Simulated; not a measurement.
**LiMnO2: exchange against the Hubbard U, a fit and a prediction**

How does one exchange coupling of LiMnO2 follow the Hubbard U? One row of the series is withheld as a test of the fit.

Calculated with an electronic-structure code; PBEsol with U = 4 eV on Mn d; plane-wave spin-polarised DFT, collinear, PAW, exchange couplings from one run's states; PAW set soft_1.

In doubt: couplings from runs with rigid moments are approximate, which bears on exchange couplings and what follows from them.

### Step 1. Set-up

Symmetry: C2/m, No. 12, monoclinic system. Conventional cell: a = 5.441 Å, b = 2.810 Å, c = 5.358 Å, α = 90.00°, β = 116.23°, γ = 90.00°. Li has 6 O at 2.09 to 2.26 Å nearest. Nearest to Mn lie 6 O at 1.92 to 2.33 Å. Nearest to O lie 3 Mn at 1.92 to 2.33 Å and 3 Li at 2.09 to 2.26 Å. Farther neighbours and most contacts between anions are not listed.

### Step 2. The reference run

File input.yaml:

```yaml
crystal:
  lattice:
    - [2.7203706519, -1.404937245, 0.0]
    - [5.4407413038, 2.80987449, 0.0]
    - [0.3526820471, 1.404937245, 4.8062556516]
  atoms:
    - { symbol: Li, position: [0.5, 0.0, 0.5] }
    - { symbol: Li, position: [0.5, 0.5, 0.5] }
    - { symbol: Mn, position: [0.0, 0.0, 0.0], spin: 3.3 }
    - { symbol: Mn, position: [0.0, 0.5, 0.0], spin: -3.3 }
    - { symbol: O, position: [0.72637246, 0.24630354, 0.23376538] }
    - { symbol: O, position: [0.72637246, 0.74630354, 0.23376538] }
    - { symbol: O, position: [0.27362754, 0.75369646, 0.76623462] }
    - { symbol: O, position: [0.27362754, 0.25369646, 0.76623462] }
magnetization:
  spin_polarized: true
kpoints:
  mp_grid: { grid: [11, 6, 6] }
  band_path:
    path:
      - [0.0, 0.0, 0.0]
      - [0.5, 0.5, 0.0]
      - [0.0, 0.0, 0.5]
      - [0.0, 0.0, 0.0]
      - [0.0, -0.5, 0.0]
      - [-0.5, -1.0, -0.5]
      - [0.0, 0.0, 0.0]
    npoints: 11
hamiltonian:
  xc: pbesol
  hubbard:
    sites: [{ species: Mn, l: d, u_eff: 4.0, starting_ns: occupation_matrices }]
  pseudopotentials: { kind: paw, paw: { folder: soft_1 }, xc_functional: pbe }
scf:
  occupations: { method: fermi_dirac, width: 0.05 }
  lower_state_search: "off"
output:
  write_bands: true
  eigenstates:
    nscf_kmesh: { grid: [11, 6, 6] }
    top_band: c60
    exchange_couplings: { magnetic: [{ species: Mn }], moments: rigid }
checkpoint:
  read: ground.run
```

Run with:

```sh
> dft run input.yaml --threads 4 --pin off --max-ram 8192MiB --backend cpu --events-out ev --progress --plain --runs-dir out
```

Numbers of over 12 decimals in the logs are rounded to 6 here.

Log:

```text
[...]
k-point 1 ↑: bands = [... 26 lower, 7.2575, 7.4017, 7.5648, 8.5626, 11.2970, 12.0955, 12.5759, 12.8688, ... 8 higher]
  k-point 2 ↑: bands = [... 26 lower, 6.9792, 7.3728, 7.4869, 8.5354, 11.1458, 12.1280, 12.5618, 12.8509, ... 8 higher]
  k-point 199 ↓: bands = [... 26 lower, 6.7241, 6.8428, 6.9522, 8.1298, 11.1052, 12.4761, 12.5765, 13.0822, ... 8 higher]
Occupation matrices written to <dir>
[key lines of the parts left out:]
SCF converged after 14 iterations
Magnetization: -0.0000 μB (30.0000 up, 30.0000 down)
Free energy (F): -10388.074061 eV
Fermi energy:    9.645515 eV
```

Run time: 100 s. Hardware: 4 threads of Arm Neoverse V1, shared host; peak memory 2.1 GiB; 6.5 min of CPU time.

The state is antiferromagnetic, the couplings are taken by the formula for rigid moments, and E = −Σ J_ij e_i·e_j over ordered pairs of unit vectors. The series follows the Mn–Mn pairs at 2.81 Å that are the strongest in this run. The other runs read the same saved state with another U_eff and converge it again.

### Step 3. The series

| U (eV) | J (meV) | mean-field temperature (K) | largest moment (μB) | cheapest rotation on the mesh | gap |
| --- | --- | --- | --- | --- | --- |
| 0 | -23.77 | 431 | 3.03 | negative | open |
| 2 | -15.06 | 249 | 3.18 | negative | open |
| 3 | -12.02 | 198 | 3.24 | negative | open |
| 4 | -9.627 | 158 | 3.29 | negative | open |
| 5 | ? | ? | ? | ? | ? |
| 6 | -6.298 | 101 | 3.38 | negative | open |

The cheapest rotation is the lowest energy of a small turn of the moments; a negative one marks a state that is not the lowest by its couplings. Wanted: J at U = 5 eV.

### Step 4. The fit

As a first guess: antiferromagnetic exchange by virtual hops, direct or through an anion, goes as t²/(U + Δ) in its simplest form, with a hopping t and an offset Δ that U does not change. Then 1/|J| is a straight line in U: 1/|J| = a + b U.

| x = U | y = 1/\|J\| | x − x̄ | y − ȳ | fit |
| --- | --- | --- | --- | --- |
| 0 | 0.04207 | -3 | -0.0488 | 0.03272 |
| 2 | 0.06640 | -1 | -0.0245 | 0.07148 |
| 3 | 0.08319 | 0 | -0.00767 | 0.09086 |
| 4 | 0.1039 | 1 | 0.0130 | 0.1102 |
| 6 | 0.1588 | 3 | 0.0679 | 0.1490 |

With x̄ = 3 and ȳ = 0.09086, least squares gives b = Σ(x − x̄)(y − ȳ)/Σ(x − x̄)² = 0.01938 and a = ȳ − b x̄ = 0.03272. At x = 5 the line gives y = 0.1296, so J = -7.71 meV.

### Step 5. Outcome

| Quantity | Value |
| --- | --- |
| J predicted by the fit | -7.71 meV |
| J of the withheld run | -7.75 meV |
| mean-field temperature of the withheld run | 126 K |
| largest moment of the withheld run | 3.34 μB |
| its cheapest rotation and gap | negative, open |

The fit predicts -7.71 meV, and the withheld run gave -7.75 meV: a miss of under 1 %. The line holds the rows used within 29 % of J, so this law does not describe the series. No offset Δ is read from this fit. A straight line in J itself holds these rows as well or better (within 26 %), so the series does not single out the hopping form. In 6 of the 6 runs the program gave no Tyablikov temperature (state not lowest). In every row the state is not the lowest by its own couplings, so another order may lie lower. Where the cheapest rotation is negative the state is not the lowest by its own couplings, or nearly so, and the mean-field temperature can be that of another order; the fit is made on J alone. At constrained moments the reference run gives -11.2 meV for these pairs.

To bear in mind: Couplings at rigid moments can miss size and sign. Temperatures are mean-field values for classical spins, which lie above the model's own transition. Against total energies, these couplings put the other orders at 23 meV («antiferro q=(1/2,1/2,1/2) +−», self-consistent 32), 24 meV («antiferro q=(1/2,1/2,0) +−», self-consistent 33), 54 meV («ferro +», self-consistent 58) and 54 meV («antiferro q=(0,0,1/2) +−», self-consistent 58) a magnetic atom above «antiferro q=(0,1/2,1/2) +−» (free energies at a smearing of 0.05 eV; pairs out to 11.7 Å, the last 1 Å of which moves the sums by up to 0.0018 meV; q in fractions of the reciprocal vectors of the smallest cell). The cell is a computed entry of a database, at its computed volume; whether it is the phase that this substance takes at low temperature was not checked, so the results belong to this structure alone. Left out of this account: 1 Monte Carlo run that failed a check (kept pairs that miss the full mean field or do not join the spins in all directions, a cold end out of equilibrium, or a doubtful anisotropy). The program's own search for lower states was off in the run that this rests on.

[Logs and program files are shortened in this print: banners, set-up blocks, solver, clock and traceback lines can be left out without a mark of their own.]

[Logs are printed without paths, hosts, clocks, repeated set-up lines and the standing remarks that a program may print on its own settings, such as how far it seeks lower states.]

[Hosts, paths, dates, database ids (printed as entryN), source tags and the programs' standing remarks are cut or masked in the printed files.]

[Where a cell is said to come from a database of computed structures, the database is the Materials Project.]
